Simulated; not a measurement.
**Angle-resolved view of bilayer T-MnO2**

How far below the vacuum do the levels of bilayer T-MnO2 lie, and where along the normal do they sit?

Program: an electronic-structure code. Level of theory: DFT, LDA+U, plane-wave PAW, default files, scalar-relativistic. Results are calculated unless marked as measured.

This is a report of a sequence of runs, with most program output left out.

### Step 1. Starting point

It takes space group R-3m (No. 166, trigonal). Conventional cell: a = 2.857 Å, b = 2.857 Å, c = 13.752 Å, α = 90.00°, β = 90.00°, γ = 120.00°. Nearest to Mn lie 6 O at 1.90 Å. O has 3 Mn at 1.90 Å nearest. Farther neighbours and most contacts between anions are not listed.

### Step 2. The crystal that the slab is cut from

The crystal itself, as given and without relaxation, is the reference for what the surface changes.

Contents of input.yaml:

```yaml
crystal:
  lattice:
    - [1.4284348394, 0.824707239, 4.5839315268]
    - [-1.4284348394, 0.824707239, 4.5839315268]
    - [0.0, -1.6494144781, 4.5839315268]
  atoms:
    - { symbol: Mn, position: [0.0, 0.0, 0.0], spin: 4.0 }
    - { symbol: O, position: [0.73563551, 0.73563551, 0.73563551] }
    - { symbol: O, position: [0.26436449, 0.26436449, 0.26436449] }
magnetization:
  spin_polarized: true
kpoints:
  mp_grid: { grid: [12, 12, 12] }
scf:
  occupations: { method: fermi_dirac, width: 0.02 }
  n_extra_bands: 12
hamiltonian:
  xc: lda
  pseudopotentials: { kind: paw }
  hubbard: [{ species: Mn, l: d, u_eff: 3.9 }]
output:
  forces: true
  stress: true
  efg: { contact_densities: true }
  dos:
    projected: true
    de: 0.05
    e_range: [-30, 12]
    nscf_kmesh: { grid: [16, 16, 16] }
```

Command:

```
> dft run input.yaml --threads 4 --pin off --max-ram 12288MiB --backend cpu --events-out ev --progress --plain --runs-dir out
```

Run time: 17 s. Hardware: 4 threads of Arm Neoverse V1, shared host; peak memory 0.65 GiB; 60 s of CPU time.

This step gave:

- free energy: -4948.8707 eV
- Fermi energy: 7.959 eV
- magnetization: 3.000 μB
- absolute magnetization: 3.406 μB
- site moments: 2.740, -0.08494, -0.08494 μB
- symmetry operations: 12
- pressure: -3.347 GPa
- gap on the k-mesh: 1.836 eV
- zero of energy: valence-band maximum
- share of occupied states in no projected shell: 0.006 of the occupied states in the window

The DOS has structure finer than the step of the table below, so its rows give means over 1 eV, whole bins alone (the curve runs from -20.2 to 12.8 eV). Peaks (eV: height): total -16.8: 6.42, 2.9: 4.93, 3.3: 5.29, 3.5: 4.95; O 2p -4.5: 2.60, -2.2: 2.64, -1.4: 2.73, -0.7: 3.39; Mn 3d 2.9: 3.35, 3.3: 4.85, 3.5: 4.23, 4.7: 2.24; O 2s -16.8: 5.76; Mn 4s -18.5: 0.185, -4.5: 0.0933, -2.1: 0.0400, 11.2: 0.197.

* holds the states left over by the projection beside any projected weight of its own. DOS against E, zero at the valence-band maximum; means over each step; values in states/eV/cell:

| E (eV) | total | O 2p | Mn 3d | O 2s | Mn 4s | Mn 4p* |
| --- | --- | --- | --- | --- | --- | --- |
| -19 | 0.0555 | 0.00166 | 7.3e-4 | 0.0338 | 0.0192 | 6.5e-5 |
| -18 | 0.700 | 0.0232 | 0.0103 | 0.494 | 0.167 | 0.00430 |
| -17 | 2.80 | 0.0462 | 0.218 | 2.43 | 0.0762 | 0.0169 |
| -16 | 0.447 | 0.00124 | 0.0244 | 0.418 | 2.0e-4 | 0.00215 |
| -15 | 0 | 0 | 0 | 0 | 0 | 0 |
| -14 | 0 | 0 | 0 | 0 | 0 | 0 |
| -13 | 0 | 0 | 0 | 0 | 0 | 0 |
| -12 | 0 | 0 | 0 | 0 | 0 | 0 |
| -11 | 0 | 0 | 0 | 0 | 0 | 0 |
| -10 | 0 | 0 | 0 | 0 | 0 | 0 |
| -9 | 0 | 0 | 0 | 0 | 0 | 0 |
| -8 | 0 | 0 | 0 | 0 | 0 | 0 |
| -7 | 0.595 | 0.223 | 0.352 | 0.00803 | 0.00828 | 0.00357 |
| -6 | 1.09 | 0.406 | 0.653 | 0.0161 | 0.00603 | 0.00647 |
| -5 | 2.10 | 1.11 | 0.913 | 0.0262 | 0.0386 | 0.0144 |
| -4 | 3.43 | 1.90 | 1.39 | 0.0718 | 0.0396 | 0.0329 |
| -3 | 1.72 | 1.09 | 0.555 | 0.0319 | 0.0216 | 0.0172 |
| -2 | 2.48 | 1.80 | 0.559 | 0.0563 | 0.0305 | 0.0312 |
| -1 | 2.93 | 2.40 | 0.438 | 0.0375 | 0.00748 | 0.0391 |
| 0 | 0.652 | 0.563 | 0.0761 | 0.00558 | 0.00111 | 0.00664 |
| 1 | 0 | 0 | 0 | 0 | 0 | 0 |
| 2 | 0.902 | 0.450 | 0.395 | 0.0435 | 8.4e-4 | 0.0121 |
| 3 | 3.24 | 0.816 | 2.36 | 0.0261 | 0.00909 | 0.0216 |
| 4 | 1.04 | 0.171 | 0.840 | 0.0126 | 0.00423 | 0.00804 |
| 5 | 1.82 | 0.587 | 1.16 | 0.0581 | 0.00168 | 0.0193 |
| 6 | 0 | 0 | 0 | 0 | 0 | 0 |
| 7 | 0 | 0 | 0 | 0 | 0 | 0 |
| 8 | 0.0398 | 0.00167 | 4.1e-5 | 0.0124 | 0.0234 | 0.00226 |
| 9 | 0.144 | 0.0103 | 4.8e-4 | 0.0336 | 0.0804 | 0.0188 |
| 10 | 0.297 | 0.0217 | 0.00162 | 0.0397 | 0.136 | 0.0984 |
| 11 | 0.624 | 0.0301 | 0.00365 | 0.0360 | 0.188 | 0.366 |
| 12 | 0.876 | 0.0296 | 0.00365 | 0.0240 | 0.180 | 0.639 |

Maxima picked by a test of local sharpness, so broad peaks and shoulders can be missing; peaks within 0.45 eV of a curve's cut are left out. Valence peaks, by row, the first 40 of 43 rows:

| photon energy (eV) | binding energy (eV) | height (% of the maximum within 13 eV) | main shell | its share (%) |
| --- | --- | --- | --- | --- |
| 21.2 | 6.428 | 24.75 | O 2p | 59.31 |
| 21.2 | 4.428 | 87.79 | O 2p | 75.76 |
| 21.2 | 4.028 | 89.84 | O 2p | 76.34 |
| 21.2 | 3.528 | 72.08 | O 2p | 80.37 |
| 21.2 | 2.178 | 89.86 | O 2p | 88.39 |
| 21.2 | 1.328 | 91.39 | O 2p | 91.55 |
| 21.2 | 0.6777 | 100 | O 2p | 93.76 |
| 100 | 16.68 | 46.06 | O 2s | 79.24 |
| 100 | 6.428 | 37.59 | Mn 3d | 79.35 |
| 100 | 5.078 | 56.62 | Mn 3d | 68.21 |
| 100 | 4.428 | 97.6 | Mn 3d | 64.41 |
| 100 | 3.978 | 100 | Mn 3d | 64.56 |
| 100 | 2.178 | 72.22 | O 2p | 55.85 |
| 100 | 1.328 | 66.21 | O 2p | 64.16 |
| 100 | 0.7277 | 67.42 | O 2p | 70.05 |
| 100 | 0.1277 | 23.8 | O 2p | 71.16 |
| 1254 | 16.68 | 302.5 | O 2s | 96.29 |
| 1254 | 6.428 | 38.66 | Mn 3d | 81.95 |
| 1254 | 5.078 | 55.56 | Mn 3d | 73.83 |
| 1254 | 4.428 | 95.62 | Mn 3d | 69.82 |
| 1254 | 3.978 | 100 | Mn 3d | 68.56 |
| 1254 | 2.128 | 66.43 | Mn 3d | 48.82 |
| 1254 | 1.328 | 57.19 | O 2p | 42.96 |
| 1254 | 0.7777 | 52.74 | O 2p | 50.28 |
| 1254 | 0.1277 | 18.65 | O 2p | 52.53 |
| 1487 | 16.68 | 349.7 | O 2s | 96.75 |
| 1487 | 6.428 | 38.22 | Mn 3d | 80.69 |
| 1487 | 5.078 | 55.23 | Mn 3d | 72.32 |
| 1487 | 4.428 | 95.4 | Mn 3d | 68.14 |
| 1487 | 3.978 | 100 | Mn 3d | 66.76 |
| 1487 | 2.128 | 67.22 | Mn 3d | 46.97 |
| 1487 | 1.328 | 57.65 | O 2p | 42.04 |
| 1487 | 0.7777 | 52.53 | O 2p | 49.79 |
| 1487 | 0.1277 | 18.64 | O 2p | 51.85 |
| 9252 | 16.68 | 1228 | O 2s | 98.09 |
| 9252 | 6.478 | 28 | Mn 3d | 43.27 |
| 9252 | 4.428 | 98.18 | Mn 4s | 32.06 |
| 9252 | 3.978 | 100 | O 2s | 41.73 |
| 9252 | 3.578 | 83.45 | O 2s | 48.7 |
| 9252 | 2.078 | 86.43 | O 2s | 46.04 |

The spectra weight each projected shell by its atomic cross section (Dirac–Hartree–Slater) and angular factor, for unpolarised light with the analyser at 54.7° from the beam. Broadening, on top of any smearing of the DOS itself: a Gaussian of 0.15 eV and a Lorentzian of 0.05 eV plus 0.03 times the binding energy (full widths), Fermi edge at 20 K. Curves are cut 10 eV under the photon energy, above any shell that the free atom's threshold puts out of reach, or at the lower edge of the window: 11.2 eV at 21.2 eV, 20.2 eV at 100 eV, 20.2 eV at 1253.6 eV, 20.2 eV at 1486.7 eV and 20.2 eV at 9251.7 eV. Dipole terms alone, which is rough above 3 keV; no background, satellites or final-state effects.

Share of each shell in the spectrum's area (%), by photon energy:

| shell | 21.2 eV | 100 eV | 1253.6 eV | 1486.7 eV | 9251.7 eV |
| --- | --- | --- | --- | --- | --- |
| Mn 4s | 0.0 | 0.1 | 1.8 | 2.2 | 9.9 |
| Mn 3d | 18.1 | 49.9 | 29.3 | 26.3 | 4.0 |
| O 2s | 0.0 | 12.8 | 56.7 | 60.5 | 83.4 |
| O 2p | 81.9 | 37.1 | 11.9 | 10.8 | 2.5 |

Cross sections used, in Mb an electron:

| shell | 21.2 eV | 100 eV | 1253.6 eV | 1486.7 eV | 9251.7 eV |
| --- | --- | --- | --- | --- | --- |
| Mn 4s | 0.060 | 0.025 | 4.2e-4 | 3.0e-4 | 4.9e-6 |
| Mn 3d | 1.2 | 0.71 | 5.3e-4 | 2.8e-4 | 1.6e-7 |
| O 2s | - | 0.26 | 0.0015 | 9.4e-4 | 4.8e-6 |
| O 2p | 2.7 | 0.29 | 1.2e-4 | 6.3e-5 | 5.3e-8 |

At this lattice the functional leaves a pressure of -3.3 GPa, which narrows the bands against the functional's own equilibrium.

### Step 3. Relaxation

System of this step: MnO2. The cell holds 6 atoms: 4 O and 2 Mn. Its edges and angles: a = 2.857 Å, b = 2.857 Å, c = 21.481 Å, α = 90.0°, β = 90.0°, γ = 120.0°. It derives from MnO2. How the cell was made: sheets cut from a layered crystal; 2 sheets. Regions: L1, 1 atom (1 O); L2, 1 atom (1 Mn); L3, 1 atom (1 O); mid, 1 atom (1 O); rest, 2 atoms (1 Mn and 1 O). Vacuum lies along c.

The cut or typed positions aren't at rest, and spectra shift with geometry, so the relaxation comes first. A dispersion term is on, which sets the spacing of the sheets. Its parameters are those fitted for PBE, a rough choice beside LDA, which binds strongly by itself.

Contents of input.yaml:

```yaml
crystal:
  lattice:
    - [2.856869679, 0.0, 0.0]
    - [-1.428434839, 2.474121717, 0.0]
    - [0.0, 0.0, 21.4808222587]
  atoms:
    - { symbol: O, position: [0.0, 0.0, 0.650851354] }
    - { symbol: Mn, position: [0.333333333, 0.666666667, 0.606698232], spin: 4.0 }
    - { symbol: O, position: [0.666666667, 0.333333333, 0.56254511] }
    - { symbol: O, position: [0.333333333, 0.666666667, 0.43745489] }
    - { symbol: Mn, position: [0.666666667, 0.333333333, 0.393301768], spin: 4.0 }
    - { symbol: O, position: [0.0, 0.0, 0.349148646] }
magnetization:
  spin_polarized: true
kpoints:
  mp_grid: { grid: [12, 12, 1] }
scf:
  occupations: { method: fermi_dirac, width: 0.02 }
  n_extra_bands: 8
hamiltonian:
  xc: lda
  pseudopotentials: { kind: paw }
  dispersion: d3bj
  hubbard: [{ species: Mn, l: d, u_eff: 3.9 }]
output:
  forces: true
  write_potential: true
  volumetric_format: []
relax:
  f_tol: 0.03
  max_steps: 45
```

Wall time 32 s (4 threads); peak memory 0.6 GiB; 2 min of CPU time.

The steps of the relaxation:

| step | energy less that of the first step (eV) | largest force component (eV/Å) |
| --- | --- | --- |
| 1 | 0.0000 | 0.3575 |
| 2 | -0.0484 | 0.2076 |
| 3 | -0.0530 | 0.0465 |
| 4 | -0.0534 | 0.0128 |
| 4 | -0.0534 | 0.0128 |

Forces are held to the 12 operations that the run works with; a distortion that breaks them can't arise in this run.

The atoms that moved most (Å):

| atom | dx | dy | dz | length |
| --- | --- | --- | --- | --- |
| O6 | 0.000 | 0.000 | 0.228 | 0.228 |
| O1 | 0.000 | 0.000 | -0.228 | 0.228 |
| Mn5 | 0.000 | 0.000 | 0.210 | 0.210 |
| Mn2 | 0.000 | 0.000 | -0.210 | 0.210 |
| O3 | 0.000 | 0.000 | -0.187 | 0.187 |
| O4 | 0.000 | 0.000 | 0.187 | 0.187 |

Final coordinates:

```cif
data_structure
_symmetry_space_group_name_H-M 'P 1'
_symmetry_Int_Tables_number 1
_cell_length_a 2.8569
_cell_length_b 2.8569
_cell_length_c 21.4808
_cell_angle_alpha 90.000
_cell_angle_beta 90.000
_cell_angle_gamma 120.000
_cell_volume 151.83
loop_
_atom_site_label
_atom_site_type_symbol
_atom_site_fract_x
_atom_site_fract_y
_atom_site_fract_z
_atom_site_occupancy
O1 O 0.00000 0.00000 0.64023 1
Mn2 Mn 0.33333 0.66667 0.59694 1
O3 O 0.66667 0.33333 0.55386 1
O4 O 0.33333 0.66667 0.44614 1
Mn5 Mn 0.66667 0.33333 0.40306 1
O6 O 0.00000 0.00000 0.35977 1
```

Numbers from this step:

* free energy: -9898.3963 eV
* Fermi energy: -0.7737 eV
* magnetization: 6 μB
* absolute magnetization: 6.757 μB
* site moments: -0.07610, 2.716, -0.07730, -0.07730, 2.716, -0.07610 μB
* gap on the k-mesh: 1.815 eV
* ionisation potential, upper face: 8.302 eV
* upper vacuum level less the lowest empty level (Kohn–Sham affinity): 6.487 eV
* ionisation potential, lower face: 8.302 eV

The relaxation ends 8.9 meV an atom lower, with a largest force component of 0.013 eV/Å.

### Step 4. Layer-resolved bands, DOS and potential

This is the main run. States are solved along the surface zone's path and weighed by where they lie along the normal, since photoemission sees the top layers.

Contents of input.yaml:

```yaml
crystal:
  lattice:
    - [2.8568696788, -3.0e-10, 0.0]
    - [-1.4284348392, 2.4741217173, 0.0]
    - [0.0, 0.0, 21.4808222587]
  atoms:
    - { symbol: O, position: [0.0, 0.0, 0.6402256015] }
    - { symbol: Mn, position: [0.3333333333, 0.6666666667, 0.5969391688], spin: 4.0 }
    - { symbol: O, position: [0.6666666667, 0.3333333333, 0.5538597855] }
    - { symbol: O, position: [0.3333333333, 0.6666666667, 0.4461402145] }
    - { symbol: Mn, position: [0.6666666667, 0.3333333333, 0.4030608312], spin: 4.0 }
    - { symbol: O, position: [0.0, 0.0, 0.3597743985] }
magnetization:
  spin_polarized: true
kpoints:
  mp_grid: { grid: [12, 12, 1] }
scf:
  occupations: { method: fermi_dirac, width: 0.02 }
  n_extra_bands: 8
hamiltonian:
  xc: lda
  pseudopotentials: { kind: paw }
  hubbard: [{ species: Mn, l: d, u_eff: 3.9 }]
output:
  forces: true
  write_potential: true
  volumetric_format: []
  efg: { contact_densities: true }
  dos:
    projected: true
    de: 0.05
    e_range: [-30, 12]
    method: { smearing: { sigma: 0.12, scheme: gaussian } }
  eigenstates:
    kpoints:
      - [0.33333333, 0.33333333, 0.0]
      - [0.31666667, 0.31666667, 0.0]
      - [0.3, 0.3, 0.0]
      - [0.28333333, 0.28333333, 0.0]
      - [0.26666667, 0.26666667, 0.0]
      - [0.25, 0.25, 0.0]
      # [... 40 more points ...]
      - [0.36666667, 0.26666667, 0.0]
      - [0.35, 0.3, 0.0]
    e_range: [-8.0, 6.0]
    unfold:
      supercell_matrix: [[1, 0, 0], [0, 1, 0], [0, 0, 1]]
      layers:
        axis: 3
        edges: [0.173562, 0.426655, 0.566781, 0.566881, 0.826438]
```

Elapsed: 19 s, on 4 threads; peak memory 0.68 GiB; 69 s of CPU time.

This step gave:

```yaml
free_energy: -9897.6890 eV
fermi_energy: -0.7736 eV
site_moments: -0.07608, 2.716, -0.07729, -0.07729, 2.716, -0.07608 μB
share_of_occupied_states_in_no_projected_shell: 0.0059 of the occupied states in the window
upper_vacuum_level_less_the_lowest_empty_level_kohn_sham_affinity: 6.547 eV
gap_on_the_path: 1.755 eV
```

A(k,E), total, spin up over k along the path and E. Zero: valence-band maximum.

Ten even steps from '_' (0.0 eV⁻¹) to '@' (8.4 eV⁻¹), each cell a mean:
```
____________________________________________________________
____________________________________________________________
____________________________________________________________
______________..--==##########==--------====------::________
++++++====++======--..______..--::..____..::::::--++****++++
--------------::..______________..------::::::..........----
____________________________________________________________
____________________________________________________________
____________________________________________________________
________..--::::::::::::::::::::::::..______________________
__::==--::::==##%%####%%@@%%####%%##++==--..__________..____
##++::..--**++::::--====::--==--::::++##--::----++****++####
__..::==++..__..----::::..::::--==--::::####====--::....____
==----::..--==--__________________..::::--++++--::____..--==
____::==--..________________________________::==##%%##++..__
####==..____________________________________----======--++##
++==--::----::--==**####**##%%##--______::==..::::--==****++
..--****==--::--==..____________==####++==++++====------::..
::....::------::____________________::####**====--........::
__________==**++--______________--++**--......::----..______
..::::==--::::::++##%%%%##%%%%##++::..______________::==--..
****========--========--::--======----..______________..++**
```
Columns: k along the path (Å⁻¹) from 0 to 3.47; rows upwards: E (eV) from -6.80 to 4.88.

A(k,E), total, spin dn over k along the path and E. Zero: valence-band maximum.

Values in eV⁻¹, 12 rows by 16 columns, each cell a mean:
```
3.8 3.9 3.7 3.7 3.2 1.6 0.5 0.8 2.2 2.8 2.5 2.1 2.0 2.5 3.5 3.9
4.0 4.2 4.9 4.5 2.3 1.9 1.6 1.8 2.1 3.7 4.2 3.6 3.6 3.4 4.1 4.1
2.1 1.7 1.0 1.5 3.5 3.8 3.6 3.9 3.5 2.1 2.0 2.1 2.2 2.2 1.8 2.0
0.1 0.1 0.1 0.1 0.1 0.1 0.1 0.1 0.1 0.1 0.1 0.1 0.1 0.1 0.1 0.1
0.0 0.0 0.0 0.1 0.1 0.1 0.1 0.1 0.1 0.1 0.1 0.0 0.0 0.0 0.0 0.0
0.1 0.1 0.8 2.0 1.7 1.2 2.2 1.5 1.2 1.8 1.3 0.2 0.1 0.1 0.1 0.1
1.1 2.0 1.1 0.2 2.1 4.5 3.8 4.3 3.3 1.4 0.9 1.8 2.0 2.0 1.7 1.1
4.7 3.2 3.0 2.8 2.2 0.3 0.1 0.1 1.4 1.8 2.8 3.5 4.0 3.0 3.0 4.6
0.3 1.6 2.9 2.5 1.1 0.9 0.3 0.6 1.1 1.7 2.2 2.3 2.3 2.9 3.2 0.3
4.4 3.1 3.1 3.2 3.9 4.4 5.1 4.9 4.1 3.8 3.2 2.1 2.0 2.1 2.3 4.5
1.4 1.8 1.1 1.1 1.1 0.7 0.4 0.4 1.0 1.1 1.7 1.8 1.3 1.8 2.0 1.2
0.0 0.0 0.0 0.0 0.0 0.0 0.0 0.0 0.0 0.0 0.0 0.1 0.8 0.3 0.1 0.0
```
Columns: k along the path (Å⁻¹) from 0 to 3.47; rows upwards: E (eV) from -6.80 to 4.88.

A(k,E), top over k along the path and E. Zero: valence-band maximum.

Ten even steps from '0' (0.0 eV⁻¹) to '9' (4.1 eV⁻¹), each cell a mean:
```
666655554410001333222333345676
000011211111111112221000000000
443223333222222223343321122444
457888776456565467788899986654
765444447987678963333455577767
322222220000100013222111101123
000000000000000000000000000000
000000000000000000000000000000
000000000000000000000000000000
000012222211111121100000000000
013223577668986677642100000000
642344412576467532354344555455
234431025432223444325545333322
765324642000000021246786422367
224763110000000001101146898632
664111100000000000111145667456
444455565788889744545744324674
556666558656556688765554555445
444554532211111222377532211244
000003543000000025532333443100
012331124667677642100011102321
553333233332223333210000000145
```
Columns: k along the path (Å⁻¹) from 0 to 3.47; rows upwards: E (eV) from -6.80 to 4.88.

A(k,E), middle over k along the path and E. Zero: valence-band maximum.

Values in eV⁻¹, 12 rows by 16 columns, each cell a mean:
```
0.5 0.6 0.5 0.6 0.5 0.3 0.1 0.2 0.4 0.4 0.4 0.3 0.3 0.3 0.5 0.6
0.4 0.4 0.5 0.6 0.5 0.9 1.2 1.1 0.8 0.6 0.6 0.6 0.5 0.3 0.4 0.4
1.1 1.0 0.9 1.0 1.2 0.8 0.4 0.6 0.9 0.8 0.8 0.9 0.8 1.1 1.1 1.1
0.1 0.1 0.1 0.1 0.0 0.0 0.0 0.0 0.0 0.2 0.2 0.1 0.0 0.0 0.0 0.0
0.0 0.0 0.0 0.1 0.1 0.1 0.1 0.1 0.2 0.1 0.0 0.0 0.0 0.0 0.0 0.0
0.2 0.6 1.0 1.8 2.1 2.0 2.9 2.3 1.9 2.0 1.2 0.3 0.1 0.1 0.2 0.1
1.4 1.3 1.5 0.9 1.7 3.0 2.4 2.9 2.4 1.5 1.5 1.8 1.9 1.9 1.6 1.4
2.3 1.7 1.4 1.6 1.1 0.2 0.1 0.1 0.6 1.0 1.5 2.0 2.4 1.7 1.6 2.3
1.0 1.3 1.3 0.9 0.4 0.5 0.4 0.5 0.4 0.5 0.7 0.9 1.0 1.8 2.3 1.1
2.4 2.1 1.9 1.8 1.9 1.6 1.6 1.6 1.7 2.0 2.0 1.7 1.9 1.7 1.7 2.4
0.8 0.9 1.0 1.3 0.9 0.3 0.2 0.2 0.7 1.1 1.6 1.5 1.1 1.2 0.9 0.7
0.9 0.9 0.7 0.5 0.7 1.1 0.9 1.1 0.9 0.6 0.1 0.1 0.3 0.1 0.5 0.9
```
Columns: k along the path (Å⁻¹) from 0 to 3.47; rows upwards: E (eV) from -6.80 to 4.88.

(Part 1 of 2 ends here.)

[Logs are printed without paths, hosts, clocks, repeated set-up lines and the standing remarks that a program may print on its own settings, such as how far it seeks lower states.]

[Hosts, paths, dates, database ids (printed as entryN), source tags and the programs' standing remarks are cut or masked in the printed files.]

[Maps of the electrostatic potential energy from the program leave out the sawtooth potential of an applied field or a dipole correction, so their vacuum need not be flat; work functions include it.]
